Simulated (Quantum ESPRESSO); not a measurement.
**ZnO (zincite): band edges against volume**

How do the gap and the masses of ZnO (zincite) follow its volume? The cell was relaxed beforehand at this level; its volume lies 0.9 % under that of the starting entry.

Main program and level: Quantum ESPRESSO 7.5; DFT PBEsol, scalar-relativistic, plane waves, GBRV ultrasoft pseudopotentials.

Report form: the programs' logs are mostly left out.

## Step 1: The structure

It takes space group P6_3mc (No. 186, hexagonal). Conventional cell: a = 3.231 Å, b = 3.231 Å, c = 5.216 Å, α = 90.00°, β = 90.00°, γ = 120.00°. Nearest to Zn lie 4 O at 1.97 to 1.98 Å. Nearest to O lie 4 Zn at 1.97 to 1.98 Å. Farther neighbours and most contacts between anions are not listed.

## Step 2: Ground state

The ground state of the cell from which the strained cells are made.

The input, scf.in:

```
 &control
    calculation='scf',
    prefix='x',
    outdir='./tmp',
    pseudo_dir='./pseudo',
    tprnfor=.true.,
    tstress=.true.,
 /
 &system
    ibrav=0,
    nat=4,
    ntyp=2,
    ecutwfc=45.0,
    ecutrho=270.0,
    occupations='fixed',
    nbnd=28,
 /
 &electrons
    conv_thr=1.0d-12,
    mixing_beta=0.7,
    electron_maxstep=100,
 /
ATOMIC_SPECIES
 Zn     65.3800  Zn.upf
 O      15.9990  O.upf
CELL_PARAMETERS angstrom
     3.230846778    0.000000000    0.000000000
    -1.615423389    2.797995385    0.000000000
     0.000000000    0.000000000    5.215801583
ATOMIC_POSITIONS crystal
 Zn     0.333333333   0.666666667   0.500039967
 Zn     0.666666667   0.333333333   0.000039967
 O      0.666666667   0.333333333   0.378970033
 O      0.333333333   0.666666667   0.878970033
K_POINTS automatic
 9 9 4 0 0 0
```

Started as:

```bash
$ OMP_NUM_THREADS=1 mpirun -n 4 pw.x -nk 4 -in scf.in > scf.out
```

Run time: 12 s. Hardware: 4 MPI ranks of Arm Neoverse V1, shared host; peak memory 0.08 GiB; 49 s of CPU time.

A gap read on the k-mesh alone can miss the band edges.

This step gave:

* free energy: -13429.8153 eV
* energy per atom: -3357.4538 eV
* volume per atom: 11.79 Å³
* pressure: 0.031 GPa
* gap on the ground-state mesh: 0.7216 eV

At this level the gap is 0.72 eV on the k-mesh of the self-consistent run, which can miss the band edges.

## Step 3: Cell, V/V0 = 1

Only what the input leaves free is relaxed, among it some of the cell's degrees of freedom.

The unstrained member of the series.

relax.in, as its differences from scf.in of step 2:

```diff
@@ -1,3 +1,3 @@
  &control
-    calculation='scf',
+    calculation='vc-relax',
     prefix='x',
@@ -7,2 +7,5 @@
     tstress=.true.,
+    forc_conv_thr=1.5d-04,
+    etot_conv_thr=1.0d-06,
+    nstep=40,
  /
@@ -14,9 +17,16 @@
     ecutrho=270.0,
-    occupations='fixed',
-    nbnd=28,
+    occupations='smearing',
+    smearing='gaussian',
+    degauss=0.001,
  /
  &electrons
-    conv_thr=1.0d-12,
+    conv_thr=1.0d-10,
     mixing_beta=0.7,
     electron_maxstep=100,
+ /
+ &ions
+ /
+ &cell
+    press_conv_thr=0.1,
+    cell_dofree='shape',
  /
```

Started as:

```bash
$ OMP_NUM_THREADS=1 mpirun -n 4 pw.x -nk 4 -in relax.in > relax.out
```

Wall time 32 s (4 MPI ranks); peak memory 0.09 GiB.

Little changed from the start: no atom moved by 0.005 Å and no cell edge by 0.1 %.

The pressure is 0.03 GPa.

## Step 4: Band edges, V/V0 = 1

Central differences along 13 directions give the curvature at each extremum. Two step lengths are used, which the caption names.

The input, bands.in:

```
 &control
  verbosity = 'high'
    calculation='bands',
    prefix='x',
    outdir='./tmp',
    pseudo_dir='./pseudo',
 /
 &system
  nbnd = 36
    ibrav=0,
    nat=4,
    ntyp=2,
    ecutwfc=45.0,
    ecutrho=270.0,
    occupations='smearing',
    smearing='gaussian',
    degauss=0.001,
 /
 &electrons
  diago_full_acc = .true.
  diago_thr_init = 1.0d-9
    conv_thr=1.0d-10,
    mixing_beta=0.7,
    electron_maxstep=100,
 /
  ATOMIC_SPECIES
 Zn     65.3800  Zn.upf
 O      15.9990  O.upf
CELL_PARAMETERS angstrom
     3.230941590    0.000000000    0.000000000
    -1.615470795    2.798077495    0.000000000
     0.000000000    0.000000000    5.215495471
ATOMIC_POSITIONS crystal
 Zn     0.333333333   0.666666667   0.500037408
 Zn     0.666666667   0.333333333   0.000037408
 O      0.666666667   0.333333333   0.378972592
 O      0.333333333   0.666666667   0.878972592
K_POINTS crystal
 106
   0.000000000  0.000000000  0.000000000 1
   0.004113763 -0.002056881  0.000000000 1
   0.000000000  0.003562623  0.000000000 1
   0.000000000  0.000000000  0.006640575 1
   0.002908869  0.001064720  0.000000000 1
   0.002908869 -0.003973590  0.000000000 1
   0.002908869 -0.001454435  0.004695596 1
   0.002908869 -0.001454435 -0.004695596 1
      [... 98 more points cut here ...]
```

Started as:

```bash
$ OMP_NUM_THREADS=1 mpirun -n 4 pw.x -nk 4 -in bands.in > bands.out
```

It took 15 s on 4 MPI ranks; peak memory 0.1 GiB.

Principal masses from central differences at 0.008 and 0.03 1/Å; none where several bands meet, where no mass tensor could be fitted or where the gap at the point is too small for a parabola; 0.04 and 0.08 1/Å away from Γ, extrapolated to zero step, since the plane-wave count jumps with k. Band extrema:

```
      band  point  k1  k2  k3  valleys in the zone  degeneracy  E - E_VBM (eV)  direct gap there (eV)  m1 (m_e)  m2 (m_e)  m3 (m_e)  DOS mass of one valley (m_e)  conductivity mass (m_e)  non-parabolicity (1/eV)
conduction      Γ   0   0   0                    1           1           0.722                  0.722     0.134     0.134     0.137                         0.135                    0.135                        -
   valence      Γ   0   0   0                    1           2               0                  0.722         -         -         -                             -                        -                        -
```

The gap is 0.722 eV.

## Step 5: Cell, V/V0 = 0.98

The volume is imposed; shape and ions relax where symmetry leaves them free.

The cell differs from the one that the last finished run ended in (a 3.231 → 3.209 Å, b 3.231 → 3.209 Å, c 5.215 → 5.181 Å).

Edit relax.in of step 3 so:

```diff
@@ -36,5 +36,5 @@
 CELL_PARAMETERS angstrom
-     3.230846778    0.000000000    0.000000000
-    -1.615423389    2.797995385    0.000000000
-     0.000000000    0.000000000    5.215801583
+     3.209162589    0.000000000    0.000000000
+    -1.604581294    2.779216327    0.000000000
+     0.000000000    0.000000000    5.180795148
 ATOMIC_POSITIONS crystal
```

Started as:

```bash
$ OMP_NUM_THREADS=1 mpirun -n 4 pw.x -nk 4 -in relax.in > relax.out
```

It took 25 s on 4 MPI ranks; peak memory 0.37 GiB.

Little changed from the start: no atom moved by 0.005 Å and no cell edge by 0.1 %.

The pressure is 3.14 GPa.

## Step 6: Band edges, V/V0 = 0.98

The input, bands.in:

```
 &control
  verbosity = 'high'
    calculation='bands',
    prefix='x',
    outdir='./tmp',
    pseudo_dir='./pseudo',
 /
 &system
  nbnd = 36
    ibrav=0,
    nat=4,
    ntyp=2,
    ecutwfc=45.0,
    ecutrho=270.0,
    occupations='smearing',
    smearing='gaussian',
    degauss=0.001,
 /
 &electrons
  diago_full_acc = .true.
  diago_thr_init = 1.0d-9
    conv_thr=1.0d-10,
    mixing_beta=0.7,
    electron_maxstep=100,
 /
  ATOMIC_SPECIES
 Zn     65.3800  Zn.upf
 O      15.9990  O.upf
CELL_PARAMETERS angstrom
     3.209313723    0.000000000    0.000000000
    -1.604656861    2.779347213    0.000000000
     0.000000000    0.000000000    5.180307207
ATOMIC_POSITIONS crystal
 Zn     0.333333333   0.666666667   0.500045694
 Zn     0.666666667   0.333333333   0.000045694
 O      0.666666667   0.333333333   0.378964306
 O      0.333333333   0.666666667   0.878964306
K_POINTS crystal
 106
   0.000000000  0.000000000  0.000000000 1
   0.004086225 -0.002043113  0.000000000 1
   0.000000000  0.003538775  0.000000000 1
   0.000000000  0.000000000  0.006595772 1
   0.002889398  0.001057593  0.000000000 1
   0.002889398 -0.003946990  0.000000000 1
   0.002889398 -0.001444699  0.004663915 1
   0.002889398 -0.001444699 -0.004663915 1
      [... 98 more points cut here ...]
```

Started as:

```bash
$ OMP_NUM_THREADS=1 mpirun -n 4 pw.x -nk 4 -in bands.in > bands.out
```

It took 11 s on 4 MPI ranks; peak memory 0.37 GiB; 45 s of CPU time.

Principal masses from central differences at 0.008 and 0.03 1/Å; none where several bands meet, where no mass tensor could be fitted or where the gap at the point is too small for a parabola; 0.04 and 0.08 1/Å away from Γ, extrapolated to zero step, since the plane-wave count jumps with k. Band extrema:

```
      band  point  k1  k2  k3  valleys in the zone  degeneracy  E - E_VBM (eV)  direct gap there (eV)  m1 (m_e)  m2 (m_e)  m3 (m_e)  DOS mass of one valley (m_e)  conductivity mass (m_e)  non-parabolicity (1/eV)
conduction      Γ   0   0   0                    1           1          0.7504                 0.7504      0.14      0.14     0.142                          0.14                     0.14                        -
   valence      Γ   0   0   0                    1           2               0                 0.7504         -         -         -                             -                        -                        -
```

The gap is 0.750 eV, +28 meV against the first member of the series.

## Step 7: Cell, V/V0 = 1.02

The cell differs from the one that the last finished run ended in (a 3.209 → 3.252 Å, b 3.209 → 3.252 Å, c 5.180 → 5.250 Å).

Edit relax.in of step 5 so:

```diff
@@ -36,5 +36,5 @@
 CELL_PARAMETERS angstrom
-     3.209162589    0.000000000    0.000000000
-    -1.604581294    2.779216327    0.000000000
-     0.000000000    0.000000000    5.180795148
+     3.252243737    0.000000000    0.000000000
+    -1.626121869    2.816525696    0.000000000
+     0.000000000    0.000000000    5.250344322
 ATOMIC_POSITIONS crystal
```

Started as:

```bash
$ OMP_NUM_THREADS=1 mpirun -n 4 pw.x -nk 4 -in relax.in > relax.out
```

It took 22 s on 4 MPI ranks; peak memory 0.39 GiB.

Little changed from the start: no atom moved by 0.005 Å and no cell edge by 0.1 %.

The pressure is -2.76 GPa.

## Step 8: Band edges, V/V0 = 1.02

The input, bands.in:

```
 &control
  verbosity = 'high'
    calculation='bands',
    prefix='x',
    outdir='./tmp',
    pseudo_dir='./pseudo',
 /
 &system
  nbnd = 36
    ibrav=0,
    nat=4,
    ntyp=2,
    ecutwfc=45.0,
    ecutrho=270.0,
    occupations='smearing',
    smearing='gaussian',
    degauss=0.001,
 /
 &electrons
  diago_full_acc = .true.
  diago_thr_init = 1.0d-9
    conv_thr=1.0d-10,
    mixing_beta=0.7,
    electron_maxstep=100,
 /
  ATOMIC_SPECIES
 Zn     65.3800  Zn.upf
 O      15.9990  O.upf
CELL_PARAMETERS angstrom
     3.252243737    0.000000000    0.000000000
    -1.626121869    2.816525696    0.000000000
     0.000000000    0.000000000    5.250344322
ATOMIC_POSITIONS crystal
 Zn     0.333333333   0.666666667   0.500039967
 Zn     0.666666667   0.333333333   0.000039967
 O      0.666666667   0.333333333   0.378970033
 O      0.333333333   0.666666667   0.878970033
K_POINTS crystal
 106
   0.000000000  0.000000000  0.000000000 1
   0.004140885 -0.002070443  0.000000000 1
   0.000000000  0.003586112  0.000000000 1
   0.000000000  0.000000000  0.006684946 1
   0.002928048  0.001071740  0.000000000 1
   0.002928048 -0.003999788  0.000000000 1
   0.002928048 -0.001464024  0.004726971 1
   0.002928048 -0.001464024 -0.004726971 1
      [... 98 more points cut here ...]
```

Started as:

```bash
$ OMP_NUM_THREADS=1 mpirun -n 4 pw.x -nk 4 -in bands.in > bands.out
```

Elapsed: 16 s, on 4 MPI ranks; peak memory 0.39 GiB; 63 s of CPU time.

Principal masses from central differences at 0.008 and 0.03 1/Å; none where several bands meet, where no mass tensor could be fitted or where the gap at the point is too small for a parabola; 0.04 and 0.08 1/Å away from Γ, extrapolated to zero step, since the plane-wave count jumps with k. Band extrema:

```
      band  point  k1  k2  k3  valleys in the zone  degeneracy  E - E_VBM (eV)  direct gap there (eV)  m1 (m_e)  m2 (m_e)  m3 (m_e)  DOS mass of one valley (m_e)  conductivity mass (m_e)  non-parabolicity (1/eV)
conduction      Γ   0   0   0                    1           1          0.6937                 0.6937     0.129     0.129     0.132                          0.13                     0.13                        -
   valence      Γ   0   0   0                    1           2               0                 0.6937         -         -         -                             -                        -                        -
```

The gap is 0.694 eV, -28 meV against the first member of the series.

## Step 9: Cell, V/V0 = 0.96

The cell differs from the one that the last finished run ended in (a 3.252 → 3.187 Å, b 3.252 → 3.187 Å, c 5.250 → 5.145 Å).

Edit relax.in of step 7 so:

```diff
@@ -36,5 +36,5 @@
 CELL_PARAMETERS angstrom
-     3.252243737    0.000000000    0.000000000
-    -1.626121869    2.816525696    0.000000000
-     0.000000000    0.000000000    5.250344322
+     3.187181333    0.000000000    0.000000000
+    -1.593590667    2.760180001    0.000000000
+     0.000000000    0.000000000    5.145309137
 ATOMIC_POSITIONS crystal
```

Started as:

```bash
$ OMP_NUM_THREADS=1 mpirun -n 4 pw.x -nk 4 -in relax.in > relax.out
```

Run time: 25 s. Hardware: 4 MPI ranks; peak memory 0.39 GiB.

Little changed from the start: no atom moved by 0.005 Å and no cell edge by 0.1 %.

The pressure is 6.61 GPa.

## Step 10: Band edges, V/V0 = 0.96

The input, bands.in:

```
 &control
  verbosity = 'high'
    calculation='bands',
    prefix='x',
    outdir='./tmp',
    pseudo_dir='./pseudo',
 /
 &system
  nbnd = 36
    ibrav=0,
    nat=4,
    ntyp=2,
    ecutwfc=45.0,
    ecutrho=270.0,
    occupations='smearing',
    smearing='gaussian',
    degauss=0.001,
 /
 &electrons
  diago_full_acc = .true.
  diago_thr_init = 1.0d-9
    conv_thr=1.0d-10,
    mixing_beta=0.7,
    electron_maxstep=100,
 /
  ATOMIC_SPECIES
 Zn     65.3800  Zn.upf
 O      15.9990  O.upf
CELL_PARAMETERS angstrom
     3.187363658    0.000000000    0.000000000
    -1.593681830    2.760337899    0.000000000
     0.000000000    0.000000000    5.144720504
ATOMIC_POSITIONS crystal
 Zn     0.333333333   0.666666667   0.500053399
 Zn     0.666666667   0.333333333   0.000053399
 O      0.666666667   0.333333333   0.378956601
 O      0.333333333   0.666666667   0.878956601
K_POINTS crystal
 106
   0.000000000  0.000000000  0.000000000 1
   0.004058277 -0.002029139  0.000000000 1
   0.000000000  0.003514571  0.000000000 1
   0.000000000  0.000000000  0.006550462 1
   0.002869636  0.001050359  0.000000000 1
   0.002869636 -0.003919995  0.000000000 1
   0.002869636 -0.001434818  0.004631876 1
   0.002869636 -0.001434818 -0.004631876 1
      [... 98 more points cut here ...]
```

Started as:

```bash
$ OMP_NUM_THREADS=1 mpirun -n 4 pw.x -nk 4 -in bands.in > bands.out
```

The job ended after 11 s (4 MPI ranks; peak memory 0.39 GiB; 44 s of CPU time).

Principal masses from central differences at 0.008 and 0.03 1/Å; none where several bands meet, where no mass tensor could be fitted or where the gap at the point is too small for a parabola; 0.04 and 0.08 1/Å away from Γ, extrapolated to zero step, since the plane-wave count jumps with k. Band extrema:

```
      band  point  k1  k2  k3  valleys in the zone  degeneracy  E - E_VBM (eV)  direct gap there (eV)  m1 (m_e)  m2 (m_e)  m3 (m_e)  DOS mass of one valley (m_e)  conductivity mass (m_e)  non-parabolicity (1/eV)
conduction      Γ   0   0   0                    1           1          0.7786                 0.7786     0.145     0.145     0.148                         0.146                    0.146                        -
   valence      Γ   0   0   0                    1           2               0                 0.7786         -         -         -                             -                        -                        -
```

The gap is 0.779 eV, +57 meV against the first member of the series.

## Step 11: Cell, V/V0 = 1.04

The cell differs from the one that the last finished run ended in (a 3.187 → 3.273 Å, b 3.187 → 3.273 Å, c 5.145 → 5.284 Å).

Edit relax.in of step 9 so:

```diff
@@ -36,5 +36,5 @@
 CELL_PARAMETERS angstrom
-     3.187181333    0.000000000    0.000000000
-    -1.593590667    2.760180001    0.000000000
-     0.000000000    0.000000000    5.145309137
+     3.273362795    0.000000000    0.000000000
+    -1.636681398    2.834815336    0.000000000
+     0.000000000    0.000000000    5.284438422
 ATOMIC_POSITIONS crystal
```

Started as:

```bash
$ OMP_NUM_THREADS=1 mpirun -n 4 pw.x -nk 4 -in relax.in > relax.out
```

The job ended after 23 s (4 MPI ranks; peak memory 0.39 GiB; 92 s of CPU time).

The pressure is -5.25 GPa.

## Step 12: Band edges, V/V0 = 1.04

The input, bands.in:

```
 &control
  verbosity = 'high'
    calculation='bands',
    prefix='x',
    outdir='./tmp',
    pseudo_dir='./pseudo',
 /
 &system
  nbnd = 36
    ibrav=0,
    nat=4,
    ntyp=2,
    ecutwfc=45.0,
    ecutrho=270.0,
    occupations='smearing',
    smearing='gaussian',
    degauss=0.001,
 /
 &electrons
  diago_full_acc = .true.
  diago_thr_init = 1.0d-9
    conv_thr=1.0d-10,
    mixing_beta=0.7,
    electron_maxstep=100,
 /
  ATOMIC_SPECIES
 Zn     65.3800  Zn.upf
 O      15.9990  O.upf
CELL_PARAMETERS angstrom
     3.273362795    0.000000000    0.000000000
    -1.636681398    2.834815336    0.000000000
     0.000000000    0.000000000    5.284438422
ATOMIC_POSITIONS crystal
 Zn     0.333333333   0.666666667   0.500039967
 Zn     0.666666667   0.333333333   0.000039967
 O      0.666666667   0.333333333   0.378970033
 O      0.333333333   0.666666667   0.878970033
K_POINTS crystal
 106
   0.000000000  0.000000000  0.000000000 1
   0.004167775 -0.002083887  0.000000000 1
   0.000000000  0.003609399  0.000000000 1
   0.000000000  0.000000000  0.006728356 1
   0.002947062  0.001078700  0.000000000 1
   0.002947062 -0.004025761  0.000000000 1
   0.002947062 -0.001473531  0.004757666 1
   0.002947062 -0.001473531 -0.004757666 1
      [... 98 more points cut here ...]
```

Started as:

```bash
$ OMP_NUM_THREADS=1 mpirun -n 4 pw.x -nk 4 -in bands.in > bands.out
```

Run time: 16 s. Hardware: 4 MPI ranks; peak memory 0.39 GiB; 63 s of CPU time.

Principal masses from central differences at 0.008 and 0.03 1/Å; none where several bands meet, where no mass tensor could be fitted or where the gap at the point is too small for a parabola; 0.04 and 0.08 1/Å away from Γ, extrapolated to zero step, since the plane-wave count jumps with k. Band extrema:

```
      band  point  k1  k2  k3  valleys in the zone  degeneracy  E - E_VBM (eV)  direct gap there (eV)  m1 (m_e)  m2 (m_e)  m3 (m_e)  DOS mass of one valley (m_e)  conductivity mass (m_e)  non-parabolicity (1/eV)
conduction      Γ   0   0   0                    1           1           0.666                  0.666     0.124     0.124     0.127                         0.125                    0.125                        -
   valence      Γ   0   0   0                    1           2               0                  0.666         -         -         -                             -                        -                        -
```

The gap is 0.666 eV, -56 meV against the first member of the series.

## Step 13: Cell, V/V0 = 0.94

The cell differs from the one that the last finished run ended in (a 3.273 → 3.165 Å, b 3.273 → 3.165 Å, c 5.284 → 5.109 Å).

Edit relax.in of step 11 so:

```diff
@@ -36,5 +36,5 @@
 CELL_PARAMETERS angstrom
-     3.273362795    0.000000000    0.000000000
-    -1.636681398    2.834815336    0.000000000
-     0.000000000    0.000000000    5.284438422
+     3.164892623    0.000000000    0.000000000
+    -1.582446311    2.740877412    0.000000000
+     0.000000000    0.000000000    5.109326777
 ATOMIC_POSITIONS crystal
```

Started as:

```bash
$ OMP_NUM_THREADS=1 mpirun -n 4 pw.x -nk 4 -in relax.in > relax.out
```

It took 25 s on 4 MPI ranks; peak memory 0.39 GiB.

The pressure is 10.49 GPa.

(Continued in part 2 of 2.)

[Launcher and loader lines and one remark on files are left out of these logs.]

[Logs are printed without paths, hosts, clocks, repeated set-up lines and the standing remarks that a program may print on its own settings, such as how far it seeks lower states.]

[Hosts, paths, dates, database ids (printed as entryN), source tags and the programs' standing remarks are cut or masked in the printed files.]
